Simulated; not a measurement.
# Trilayer SnO: surface electronic structure, part 2 of 5

Wanted: the bands by layer, the work function or ionisation potential, and valence spectra of trilayer SnO. Spin–orbit coupling is left out of the bands unless a step names it.

DFT, PBEsol, plane-wave PAW, default files, scalar-relativistic.

So far, gap on the k-mesh (eV): step 3 (relaxation) 1.59.

**4. Layer-resolved bands, DOS and potential**

The main run: bands along the zone's path, each state's share in the top and middle regions, the DOS and the planar potential.

The input, input.yaml:

```yaml
crystal:
  lattice:
    - [3.6345566273, 0.0, 0.0]
    - [0.0, 3.313582664, 0.0]
    - [0.0, 0.0, 28.9799595691]
  atoms:
    - { symbol: Sn, position: [0.5427830754, 0.0, 0.7402470286] }
    - { symbol: O, position: [0.2066841879, 0.5, 0.7175250673] }
    - { symbol: O, position: [0.7078646546, 0.0, 0.6697829367] }
    - { symbol: Sn, position: [0.0408878944, 0.5, 0.6467662356] }
    - { symbol: Sn, position: [0.5416893869, 0.0, 0.5467875095] }
    - { symbol: O, position: [0.2100938007, 0.5, 0.5237452792] }
    - { symbol: O, position: [0.7100938007, 0.0, 0.4762547208] }
    - { symbol: Sn, position: [0.0416893869, 0.5, 0.4532124905] }
    - { symbol: Sn, position: [0.5408878944, 0.0, 0.3532337644] }
    - { symbol: O, position: [0.2078646546, 0.5, 0.3302170633] }
    - { symbol: O, position: [0.7066841879, 0.0, 0.2824749327] }
    - { symbol: Sn, position: [0.0427830754, 0.5, 0.2597529714] }
kpoints:
  mp_grid: { grid: [8, 8, 1] }
scf:
  occupations: { method: fermi_dirac, width: 0.02 }
  n_extra_bands: 12
hamiltonian:
  xc: pbesol
  pseudopotentials: { kind: paw }
output:
  forces: true
  write_potential: true
  volumetric_format: []
  dos:
    projected: true
    de: 0.05
    e_range: [-30, 12]
    method: { smearing: { sigma: 0.12, scheme: gaussian } }
  eigenstates:
    kpoints:
      - [0.5, 0.0, 0.0]
      - [0.4375, 0.0, 0.0]
      - [0.375, 0.0, 0.0]
      - [0.3125, 0.0, 0.0]
      - [0.25, 0.0, 0.0]
      - [0.1875, 0.0, 0.0]
      # [... 28 more points ...]
      - [0.5, 0.1, 0.0]
      - [0.5, 0.05, 0.0]
    e_range: [-8.0, 6.0]
    unfold:
      supercell_matrix: [[1, 0, 0], [0, 1, 0], [0, 0, 1]]
      layers:
        axis: 3
        edges: [0.121726, 0.341725, 0.418027, 0.581973, 0.658274, 0.878273]
```

On the command line:

```
$ dft run input.yaml --threads 4 --pin off --max-ram 14336MiB --backend cpu --events-out ev --progress --plain --runs-dir out
```

Numbers of over 12 decimals in the logs are rounded to 6 here.

Log:

```text
[...]
Crystal: 12 atoms, lattice volume = 349.017 Å³
Basis set: ecut = 420 eV, 6839 PW (Γ), exchange–correlation on 50×48×400 points (8 copies of the dense FFT grid, shifted against one another)
Bands: 72, of which v1, the nominal top of the filled ones, is band 60 counted from 1 (59 counted from 0)
Symmetry: 4 space group operations
[...]
k-points: 25 of 64 (time reversal used)
[...]
SCF iter   1: F=—  HF=-39063.017797 eV  |F-HF|=—  |Δ(HF+E_count)|=         —  Δρ=1.23e-2  dr2=6.17e-1  ethr=1.77e-3  ⟨swp⟩=7.1  Hψ=7266  notcnv=0  defer=3
[...]
SCF iter  10: F=-39062.891642 eV  HF=-39062.891642 eV  |F-HF|=3.93e-10  |Δ(HF+E_count)|=   2.36e-8  Δρ=1.07e-6  dr2=2.77e-9  ethr=8.33e-11  ⟨swp⟩=9.1  Hψ=13176  notcnv=0
SCF 1 converged in 10 iterations: F = -39062.891642 eV  dr2 = 2.77e-9
[...]
NSCF: frozen V_eff on 36 k-points
[...]
SCF converged after 10 iterations
Free energy (F): -39062.891642 eV
[...]
Internal energy: -39062.891642 eV  (E = F + TS)
E sigma→0 (E₀):  -39062.891642 eV
Fermi energy:    4.116542 eV
[...]
--- Forces (eV/Å), atoms counted from 1 ---
  atom   1  Sn     0.00932389    -0.00000000     0.08242199
  atom   2  O     -0.00557060     0.00000000     0.01684202
  atom   3  O     -0.01055001     0.00000000     0.01355248
  atom   4  Sn     0.00717179     0.00000000     0.04449297
  atom   5  Sn     0.00901741     0.00000000     0.00693701
  atom   6  O     -0.00937711     0.00000000    -0.00147053
  atom   7  O     -0.00937711     0.00000000     0.00147053
  atom   8  Sn     0.00901741     0.00000000    -0.00693701
  atom   9  Sn     0.00717179     0.00000000    -0.04449297
  atom  10  O     -0.01055001     0.00000000    -0.01355248
  atom  11  O     -0.00557060     0.00000000    -0.01684202
  atom  12  Sn     0.00932389    -0.00000000    -0.08242199
  max |Σ_I F_I| component: 3.07e-5 eV/Å
--- Band table (eV; the first three rows and the last of 25) ---
  k-point 0: bands = [... 56 lower, 1.3159, 2.1048, 2.7980, 3.3915, 6.4749, 6.5082, 6.7221, 6.7597, ... 8 higher]
  k-point 1: bands = [... 56 lower, 1.4168, 2.1297, 2.8292, 3.3647, 6.6848, 6.7042, 6.9310, 6.9581, ... 8 higher]
  k-point 2: bands = [... 56 lower, 2.0025, 2.2170, 2.9321, 3.2254, 5.8958, 6.3220, 6.9977, 7.4218, ... 8 higher]
  k-point 24: bands = [... 56 lower, 2.5413, 2.5413, 2.8632, 2.8632, 5.6135, 5.6135, 5.6895, 5.6895, ... 8 higher]
```

The job ended after 64 s (4 threads of Arm Neoverse V1, shared host; peak memory 1.4 GiB).

Numbers from this step:

```
free energy                                                         : -39062.8916 eV
Fermi energy                                                        : 4.117 eV
gap on the k-mesh                                                   : 1.455 eV
zero of energy                                                      : valence-band maximum
share of occupied states in no projected shell                      : 0.0035 of the occupied states in the window
ionisation potential, upper face                                    : 4.963 eV
upper vacuum level less the lowest empty level (Kohn–Sham affinity) : 3.507 eV
ionisation potential, lower face                                    : 4.963 eV
```

A(k,E), total over k along the path and E. Zero: valence-band maximum.

Ten even steps from '_' (0.0 eV⁻¹) to '@' (10.9 eV⁻¹), each cell a mean:
```
______----::..::::::::..__::==..____________::..::::::::::..--..__________
________--::::..______--====::::______________::::::::::--::______________
____..::::----------====--......::__________..::----------::::::__________
__::::::..::::::::::..____..__....--....::--::....________::----==--..____
++--::......______________........--++++==------==++++++++==----==++++++++
::--::....__________________......::::::::::::......______________....::::
______________________________....________________________________________
__________________________________________________________________________
________________......____________________________________________________
________..::............::::::::..________....::::::::::::..______________
----====::............____....--==++====++++================++++++==------
++++----==--::..........::::::::----====--::::::::::::::----------==++++++
__________::----------====--::..__________________________________________
____....::----==++++++++============++====--..______________..::----::..__
@@%%**==--::........______..::--==========**##**::______::####**++++**%%@@
**##%%%%##==--::::::::----==--..........______::##**--####..______..--##**
..::::::--**##%%@@%%****++==++++****####++::......==@@--________..****::..
____....::::--==--==++==--------::......--**######**++##**==--**##::______
__________..::........--::....________________....______::==++::__________
________..::..________..::::______________________________________________
______----..........____..::--____________________________________________
__..--..____________________..--..________________......::--==--::..______
```
Columns: k along the path (Å⁻¹) from 0 to 3.62 (not evenly spaced); rows upwards: E (eV) from -6.97 to 4.70.

A(k,E), top over k along the path and E. Zero: valence-band maximum.

Values in eV⁻¹, 12 rows by 16 columns, each cell a mean:
```
0.08 0.66 0.79 0.37 0.32 0.77 0.80 0.05 0.03 0.35 0.77 0.62 0.92 0.44 0.05 0.05
0.11 0.67 0.96 1.05 1.06 0.75 0.55 0.29 0.09 0.43 1.04 1.42 0.98 0.64 0.24 0.06
1.11 0.58 0.19 0.09 0.07 0.09 0.35 0.90 1.18 0.85 0.45 0.31 0.36 0.65 1.08 1.20
0.20 0.13 0.03 0.03 0.03 0.03 0.11 0.20 0.12 0.08 0.05 0.04 0.04 0.05 0.08 0.15
0.05 0.05 0.08 0.16 0.15 0.12 0.06 0.06 0.06 0.06 0.06 0.06 0.06 0.05 0.05 0.05
0.80 0.81 0.46 0.38 0.38 0.40 0.78 1.03 1.04 1.06 0.99 0.99 0.97 1.00 0.98 0.80
0.69 0.69 1.02 0.70 0.66 0.96 0.68 0.39 0.36 0.30 0.29 0.28 0.33 0.42 0.52 0.70
0.98 0.96 0.93 1.27 1.31 0.99 1.09 1.56 1.57 1.39 0.35 0.08 0.41 1.35 1.27 1.06
2.17 1.97 1.72 1.18 1.02 0.98 0.98 0.91 0.72 0.35 1.31 1.51 1.22 0.28 0.90 2.09
0.14 0.40 0.83 1.62 1.76 1.45 1.18 0.80 0.97 1.44 1.49 1.55 1.40 1.40 1.04 0.12
0.04 0.18 0.57 0.40 0.43 0.66 0.13 0.04 0.04 0.07 0.11 0.09 0.22 0.22 0.06 0.03
0.24 0.59 0.15 0.09 0.08 0.15 0.65 0.10 0.02 0.02 0.19 0.30 0.56 0.70 0.24 0.08
```
Columns: k along the path (Å⁻¹) from 0 to 3.62 (not evenly spaced); rows upwards: E (eV) from -6.97 to 4.70.

A(k,E), middle over k along the path and E. Zero: valence-band maximum.

Ten even steps from '0' (0.02 eV⁻¹) to '9' (3.37 eV⁻¹), each cell a mean:
```
0001210111210130000000212333311100000
0000212100134213000000010000000000000
0013112333332111300000110000001200000
0330022100000101141233210000022244210
7311210000000100126532235566653333577
1222100000000011120112221110000000111
0000000000000001100000000000000000000
0000000000000000000000000000000000000
0000000111111000000000000000000000000
0001222111112233100000112222110000000
1233210000000001232344322222223332111
6543332111111112345433333333344445666
0000124333334432100000000000000000000
0011233456664444444432100000001233200
9875322111000123555556862000178655689
7788754333334432111000027636720001377
2222456899765445567642111594000016732
0012233434643233321246777768633583000
0000112111133210000000111000356300000
0000121000112100000000000000000000000
0002311111111230000000000000000000000
0141000000000014100000000111123210000
```
Columns: k along the path (Å⁻¹) from 0 to 3.62 (not evenly spaced); rows upwards: E (eV) from -6.97 to 4.70.

Peaks of A(k,E) at the labelled points: for each region the eleven nearest the zero at most, each over 6 % of that point's highest, and the highest may be left out; weight and spread sum the levels within three half widths or 0.3 eV, so near peaks share levels. Peaks of the spectral function, the first 40 of 99 rows:

```
point  weight on  E (eV)  A (1/eV)  weight near the peak  rms spread of levels (eV)
    X      total   -3.79     7.488                     2                          0
    X      total   -3.41     10.04                     8                      0.115
    X      total   -3.15     23.45                    10                      0.116
    X      total   -1.29     11.04                     6                      0.126
    X      total   -1.07     8.458                     6                      0.126
    X      total    1.99     7.377                     4                      0.144
    X      total    2.27     8.788                     6                      0.188
    X      total    2.41     8.448                     4                      0.084
    X        top   -3.79     1.234                 0.282                          0
    X        top   -3.41     2.957                  2.06                      0.125
    X        top   -3.13     7.085                 2.422                      0.036
    X        top   -1.07     3.334                 1.488                      0.125
    X        top    1.99      2.98                 1.185                      0.123
    X        top    2.27     1.421                 1.414                      0.182
    X     middle   -3.79     3.431                 0.989                          0
    X     middle   -3.19     8.144                 2.866                      0.072
    X     middle   -1.29     4.204                 1.698                      0.064
    X     middle    2.29     3.375                 1.767                      0.083
    X     middle    2.43     3.888                 1.767                      0.083
    Γ      total   -4.13     15.44                     7                      0.095
    Γ      total   -3.79     7.925                     3                      0.127
    Γ      total   -2.65     9.624                     3                      0.023
    Γ      total   -2.19     7.932                     3                      0.066
    Γ      total   -1.29     3.478                     1                          0
    Γ      total   -0.59     3.441                     1                          0
    Γ      total    0.01     3.356                     1                          0
    Γ      total    3.11     7.194                     4                      0.126
    Γ      total    3.35     7.168                     4                      0.126
    Γ      total    4.29     3.632                     1                          0
    Γ      total    4.69     3.818                     1                          0
    Γ        top   -4.11     4.774                 2.121                      0.097
    Γ        top   -3.79     1.989                 0.809                      0.137
    Γ        top   -2.63     3.032                 0.906                      0.011
    Γ        top   -2.19     2.392                 0.894                      0.062
    Γ        top   -1.29     0.861                 0.243                          0
    Γ        top   -0.59     1.065                 0.316                          0
    Γ        top    0.01     0.548                 0.156                          0
    Γ        top    3.11     2.655                 1.177                      0.117
    Γ        top    3.33     1.568                 1.177                      0.117
    Γ        top    4.29     0.601                 0.158                          0
```

The DOS has structure finer than the step of the table below, so its rows give means over 1 eV, whole bins alone (the curve runs from -23.0 to 4.50 eV). Peaks (eV: height): total -20.6: 159; O 2p -7.5: 4.11, -4.2: 8.45, -2.7: 13.3, -1.2: 4.41; Sn 5s -7.5: 3.92, -6.0: 1.80, -0.9: 2.81, -0.5: 3.18; Sn 5p -1.2: 2.53, 2.4: 4.39, 3.5: 4.38, 4.0: 4.35; O 2s -21.1: 4.19, -17.9: 3.77, -17.1: 9.50.

The DOS by E, zero at the valence-band maximum; means over each step; values in states/eV/cell:

```
E (eV)   total     O 2p    Sn 5s    Sn 5p     O 2s    Sn 4d
   -22       0        0        0        0   1.5e-5        0
   -21    46.2    0.177   0.0515    0.194     1.34     44.4
   -20    13.8   0.0323  0.00183  0.00786   0.0102     13.8
   -19    1.52  0.00900    0.186    0.242    0.959    0.116
   -18    4.12   0.0273    0.232    0.589     2.73    0.534
   -17    6.36   0.0178    0.121    0.565     4.72    0.917
   -16       0        0        0        0        0        0
   -15       0        0        0        0        0        0
   -14       0        0        0        0        0        0
   -13       0        0        0        0        0        0
   -12       0        0        0        0        0        0
   -11       0        0        0        0        0        0
   -10       0        0        0        0        0        0
    -9       0   3.4e-5   5.3e-5   8.0e-6        0        0
    -8    3.86     1.66     1.88    0.233   0.0688   0.0105
    -7    5.84     2.88     2.18    0.514    0.225   0.0264
    -6    1.80    0.697    0.745    0.166    0.174  0.00939
    -5    5.69     3.68    0.392     1.42    0.115   0.0355
    -4    7.88     5.71    0.389     1.53    0.121   0.0526
    -3    10.2     8.60    0.330     1.01   0.0787   0.0507
    -2    3.55     2.52    0.403    0.545   0.0337   0.0117
    -1    7.66     3.24     2.30     1.98   0.0575   0.0103
     0    1.53    0.603    0.572    0.331  0.00813  0.00121
     1  0.0551  0.00625  0.00109   0.0379  0.00760        0
     2    3.08    0.516    0.161     2.00    0.248  0.00572
     3    5.30    0.809    0.383     3.47    0.321  0.00835
     4    4.97    0.715    0.377     3.26    0.225  0.00621
```

Sums over each group's atoms; a table of it gives point samples, which can step over narrow peaks. The DOS of the group by E, zero at the valence-band maximum; 7 of 17 lines; values in states/eV:

```
E (eV)  other layers: O 2p  middle: O 2p  layer 2: O 2p  layer 3: O 2p  other layers: Sn 5s  other layers: Sn 5p  middle: Sn 5s
   -22                   0             0              0              0                    0                    0              0
   -21              0.0306        0.0316         0.0140         0.0166               0.0499                0.192         0.0338
   -20              6.0e-5        6.6e-6         2.7e-5         3.3e-5               6.7e-6               3.0e-5              0
   -19             0.00304       0.00347        0.00153        0.00151                0.134                0.144         0.0950
   -18             0.00972        0.0106        0.00511        0.00461                0.116                0.314         0.0820
   -17             0.00694       0.00620        0.00329        0.00365               0.0697                0.339         0.0411
   -16                   0             0              0              0                    0                    0              0
   -15                   0             0              0              0                    0                    0              0
   -14                   0             0              0              0                    0                    0              0
   -13                   0             0              0              0                    0                    0              0
   -12                   0             0              0              0                    0                    0              0
   -11                   0             0              0              0                    0                    0              0
   -10                   0             0              0              0                    0                    0              0
    -9                   0             0              0              0                    0                    0              0
    -8               0.474         0.543          0.209          0.265                0.949                0.115          0.693
    -7                1.15          1.08          0.590          0.564                 1.14                0.314          0.768
    -6               0.434         0.367          0.234          0.200                0.664                0.162          0.451
    -5               0.848          1.15          0.392          0.456                0.144                0.566          0.107
    -4                1.96          1.60           1.02          0.942                0.195                0.747          0.109
    -3                3.08          3.17           1.49           1.58                0.195                0.607          0.128
    -2               0.648         0.972          0.297          0.351                0.160                0.208          0.196
    -1                1.42         0.699          0.911          0.509                 1.38                 1.23          0.493
     0              0.0823         0.201         0.0509         0.0314                0.127               0.0530          0.150
     1                   0             0              0              0                    0               1.1e-5              0
     2               0.144         0.152         0.0498         0.0942               0.0790                0.879         0.0374
     3               0.230         0.229          0.125          0.105                0.165                 1.65          0.131
     4               0.316         0.208          0.188          0.127                0.205                 1.91          0.119
```

Simulated valence spectra by photon energy, shown to 13 eV, since a deeper line would dwarf them at some energies; the 100 % can be that line's tail at the edge; this run's widths, added to any smearing of the DOS itself: Gaussian 0.45 eV, Lorentzian 0.2 eV plus 0.03 an eV of depth. Table of intensity by binding energy, zero at the valence-band maximum; values in % of the maximum within 13 eV:

```
binding energy (eV)  21.2 eV  40.8 eV  1486.7 eV  8047.8 eV
               -1.0     1.37     1.47       4.82       2.53
               -0.5     2.47     2.49       7.29       5.02
                0.0     9.16     8.43       24.1       23.3
                0.5     29.9     28.0       78.5       81.9
                1.0     44.7     44.1       99.4       97.8
                1.5     41.2     38.3       66.1       58.4
                2.0     35.7     34.3       35.7       25.3
                2.5     73.4     74.5       40.8       18.2
                3.0     94.9     93.9       58.0       28.1
                3.5     62.6     61.2       50.1       27.9
                4.0     68.7     67.8       61.9       34.3
                4.5     73.0     70.6       71.2       40.0
                5.0     44.5     42.0       53.3       32.8
                5.5     20.7     20.3       37.4       26.5
                6.0     15.3     16.2       46.3       38.8
                6.5     18.4     19.6       53.6       46.7
                7.0     32.4     33.7       82.5       78.2
                7.5     34.2     35.2       92.3       94.6
                8.0     19.0     19.6       61.7       62.6
                8.5     6.13     6.50       26.0       21.2
                9.0     2.38     2.93       15.2       7.97
                9.5     1.40     2.02       13.4       5.06
               10.0    0.972     1.65       13.3       4.03
               10.5    0.730     1.49       13.9       3.61
               11.0    0.576     1.42       15.0       3.49
               11.5        -     1.41       16.4       3.54
               12.0        -     1.46       18.2       3.72
               12.5        -     1.55       20.5       4.04
```

(Continued in part 3 of 5.)

[Logs are printed without paths, hosts, clocks, repeated set-up lines and the standing remarks that a program may print on its own settings, such as how far it seeks lower states.]

[Hosts, paths, dates, database ids (printed as entryN), source tags and the programs' standing remarks are cut or masked in the printed files.]

[Maps of the electrostatic potential energy from the program leave out the sawtooth potential of an applied field or a dipole correction, so their vacuum need not be flat; work functions include it.]
